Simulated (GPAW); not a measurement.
## KBr: what the settings do to the optical spectrum

How far do the settings move the optical read-outs of KBr?

Method: DFT, LDA, plane-wave PAW (GPAW data sets), scalar-relativistic, RPA, optical limit, in GPAW 26.7.0.

Report form: the programs' logs are mostly left out.

## Step 1: The starting structure

It takes space group Fm-3m (No. 225, cubic). Conventional cell: a = 6.600 Å, b = 6.600 Å, c = 6.600 Å, α = 90.00°, β = 90.00°, γ = 90.00°. Nearest to Br lie 6 K at 3.30 Å. Nearest to K lie 6 Br at 3.30 Å. Farther neighbours and most contacts between anions are not listed.

## Step 2: Ground state

First the ground state: is it a metal or has it a gap?

This step: DFT, LDA, plane-wave PAW (GPAW data sets), scalar-relativistic, ground state (GPAW 26.7.0).

gs.py

```python
from ase import Atoms
from ase.dft.bandgap import bandgap
from gpaw import GPAW, PW, FermiDirac

atoms = Atoms(['Br', 'K'],
              cell=[[0.000000000000, 3.300000000000, 3.300000000000],
                    [3.300000000000, 0.000000000000, 3.300000000000],
                    [3.300000000000, 3.300000000000, 0.000000000000]],
              scaled_positions=[[0.500000000000, 0.500000000000, 0.500000000000],
                                [0.000000000000, 0.000000000000, 0.000000000000]],
              pbc=[True, True, True])
atoms.calc = GPAW(mode=PW(450), xc='LDA', kpts={'size': (6, 6, 6), 'gamma': True},
                  occupations=FermiDirac(0.05), maxiter=150, txt='gs.txt')
print('energy (eV)', atoms.get_potential_energy())
print('Fermi level (eV)', atoms.calc.get_fermi_level())
print('valence electrons', atoms.calc.get_number_of_electrons())
print('gap (eV)', bandgap(atoms.calc, output=None)[0])
print('direct gap (eV)', bandgap(atoms.calc, direct=True, output=None)[0])
atoms.calc.write('gs.gpw')
```

Started as:

```console
OMP_NUM_THREADS=1 python gs.py
```

Run time: 6.6 s. Hardware: 1 thread of Arm Neoverse V1, shared host; peak memory 0.13 GiB.

This step gave:

```
energy                 : -6.981 eV
Fermi energy           : 1.256 eV
gap on the k-mesh      : 4.037 eV
direct gap on the mesh : 4.037 eV
electrons              : 16
```

There is a gap, 4.04 eV on this mesh (points off the mesh can give less), so no carriers' term is needed.

## Step 3: Bands for the response

At the fixed density, many empty bands are solved on the mesh of the response, since the spectrum sums over them.

This step: DFT, LDA, plane-wave PAW (GPAW data sets), scalar-relativistic, bands at fixed density (GPAW 26.7.0).

nscf.py

```python
from ase.dft.bandgap import bandgap
from gpaw import GPAW, FermiDirac

calc = GPAW('gs.gpw').fixed_density(kpts={'size': (16, 16, 16), 'gamma': True}, nbands=49, convergence={'bands': 43},
                                    occupations=FermiDirac(0.001), txt='nscf.txt')
print('gap (eV)', bandgap(calc, output=None)[0])
print('direct gap (eV)', bandgap(calc, direct=True, output=None)[0])
print('top band over the Fermi level (eV)', min(calc.get_eigenvalues(kpt=k)[42] for k in range(len(calc.get_ibz_k_points()))) - calc.get_fermi_level())
calc.write('full.gpw', mode='all')
```

Started as:

```console
OMP_NUM_THREADS=1 python nscf.py
```

It took 5.2 min on 1 thread; peak memory 0.36 GiB.

## Step 4: Dielectric function, RPA

Local fields let the induced charge screen the field inside the cell, which as a rule lowers ε, most along directions where the density is uneven.

This step: DFT, LDA, plane-wave PAW (GPAW data sets), scalar-relativistic, RPA, optical limit (GPAW 26.7.0).

df.py

```python
from gpaw.response.df import DielectricFunction

df = DielectricFunction('full.gpw', frequencies={'type': 'nonlinear', 'domega0': 0.03, 'omega2': 8},
                        ecut=50,
                        eta=0.1,
                        nbands=43,
                        txt='df.txt')
for direction in ['x']:
    df.get_dielectric_function(xc='RPA', direction=direction, filename=f'df_{direction}.csv')
```

Started as:

```console
OMP_NUM_THREADS=1 python df.py
```

Wall time 38 s (1 thread); peak memory 0.3 GiB.

Numbers from this step:

| Property | Result |
| --- | --- |
| electronic dielectric constant ε∞, mean over x, y and z (by symmetry where fewer were run) | 2.473 |
| main peak of Im epsilon, first axis | 6.987 eV |

The Im ε, E ∥ x has structure finer than the step of the table below, so its rows give means over 1 eV, whole bins alone (the curve runs from 0 to 19.9 eV). Peaks (eV: height): 7.0: 3.16, 9.7: 2.56, 16.2: 1.31.

Values under the direct gap are tails of Lorentzian lines. Im ε, E ∥ x against photon energy; means over each step:

photon energy (eV), Im ε, E ∥ x and a bar:
```
        1       0.00 
        2       0.01 
        3       0.03 
        4       0.21 ##
        5       0.72 ########
        6       1.52 ################
        7       2.83 ##############################
        8       1.56 ################
        9       1.97 #####################
       10       2.42 ##########################
       11       1.48 ################
       12       0.91 ##########
       13       0.44 #####
       14       0.25 ###
       15       0.66 #######
       16       1.00 ###########
       17       0.68 #######
       18       0.70 #######
       19       0.81 #########
```

## Step 5: Coarser mesh, 8×8×8

A change of the response mesh tests the sum over the zone.

This step: DFT, LDA, plane-wave PAW (GPAW data sets), scalar-relativistic, bands at fixed density (GPAW 26.7.0).

Edit nscf.py of step 3 so:

```diff
@@ -3,3 +3,3 @@
 
-calc = GPAW('gs.gpw').fixed_density(kpts={'size': (16, 16, 16), 'gamma': True}, nbands=49, convergence={'bands': 43},
+calc = GPAW('gs.gpw').fixed_density(kpts={'size': (8, 8, 8), 'gamma': True}, nbands=49, convergence={'bands': 43},
                                     occupations=FermiDirac(0.001), txt='nscf.txt')
```

Started as:

```console
OMP_NUM_THREADS=1 python nscf.py
```

Wall time 77 s (1 thread); peak memory 0.19 GiB.

Against step 3 (now k-mesh 8×8×8), the gap on the k-mesh stays at 4.04 eV.

## Step 6: Dielectric function on the coarser mesh, 8×8×8

This step: DFT, LDA, plane-wave PAW (GPAW data sets), scalar-relativistic, RPA, optical limit (GPAW 26.7.0).

df.py is that of step 4.

Started as:

```console
OMP_NUM_THREADS=1 python df.py
```

Wall time 10 s (1 thread); peak memory 0.28 GiB.

Numbers from this step:

```
main peak of Im epsilon, first axis                       : 6.910 eV
centre of weight of the strongest loss peak in the window : 12.32 eV
```

The Im ε has structure finer than the step of the table below, so its rows give means over 0.5 eV, whole bins alone (the curve runs from 0 to 19.9 eV). Peaks (eV: height): base run 6.99: 3.16, 9.68: 2.56, 16.23: 1.31; dielectric function on the coarser mesh, 8×8×8 4.56: 0.919, 5.42: 1.44, 6.33: 2.50, 6.93: 3.39, 9.89: 2.82, 16.13: 1.33, 18.85: 0.992.

The runs together. Table of Im ε by photon energy; means over each step:

| photon energy (eV) | base run | dielectric function on the coarser mesh, 8×8×8 |
| --- | --- | --- |
| 0.5 | 0.00227 | 0.00227 |
| 1.0 | 0.00471 | 0.00471 |
| 1.5 | 0.00754 | 0.00754 |
| 2.0 | 0.0111 | 0.0111 |
| 2.5 | 0.0161 | 0.0161 |
| 3.0 | 0.0241 | 0.0241 |
| 3.5 | 0.0416 | 0.0428 |
| 4.0 | 0.174 | 0.153 |
| 4.5 | 0.513 | 0.608 |
| 5.0 | 0.736 | 0.591 |
| 5.5 | 0.934 | 1.04 |
| 6.0 | 1.46 | 1.44 |
| 6.5 | 2.46 | 2.40 |
| 7.0 | 3.04 | 3.05 |
| 7.5 | 2.20 | 2.25 |
| 8.0 | 1.52 | 1.52 |
| 8.5 | 1.32 | 1.33 |
| 9.0 | 2.03 | 2.05 |
| 9.5 | 2.46 | 2.38 |
| 10.0 | 2.44 | 2.49 |
| 10.5 | 2.17 | 2.15 |
| 11.0 | 1.44 | 1.47 |
| 11.5 | 0.956 | 0.954 |
| 12.0 | 0.903 | 0.909 |
| 12.5 | 0.770 | 0.767 |
| 13.0 | 0.432 | 0.454 |
| 13.5 | 0.197 | 0.170 |
| 14.0 | 0.216 | 0.221 |
| 14.5 | 0.411 | 0.418 |
| 15.0 | 0.673 | 0.648 |
| 15.5 | 0.834 | 0.866 |
| 16.0 | 1.02 | 1.04 |
| 16.5 | 0.981 | 0.940 |
| 17.0 | 0.639 | 0.651 |
| 17.5 | 0.600 | 0.602 |
| 18.0 | 0.693 | 0.694 |
| 18.5 | 0.828 | 0.806 |
| 19.0 | 0.843 | 0.890 |
| 19.5 | 0.668 | 0.595 |

ε∞ stays at 2.47 and the main peak goes from 6.99 to 6.91 eV, in 25 % of the base run's time with the bands' step included (this step alone took 10 s, against 38 s).

## Step 7: What came out

```json
{
 "electronic dielectric constant ε∞, mean over x, y and z (by symmetry where fewer were run) (RPA)": "2.47",
 "main peak of Im epsilon, first axis": "6.99 eV"
}
```

What this shows: ε∞ changes by under 1 % in “dielectric function on the coarser mesh, 8×8×8”. On the mesh the gap is 4.04 eV and the least direct gap 4.04 eV. Excitons and phonon-assisted transitions are missing; LDA gaps are as a rule too small, which pulls the onset down and ε∞ up. The sum runs over mesh points, so small or evenly spaced maxima can still be ripples of the mesh.

[Machine, clock and banner lines and Python warnings are left out of the logs.]

[Logs are printed without paths, hosts, clocks, repeated set-up lines and the standing remarks that a program may print on its own settings, such as how far it seeks lower states.]

[Hosts, paths, dates, database ids (printed as entryN), source tags and the programs' standing remarks are cut or masked in the printed files.]
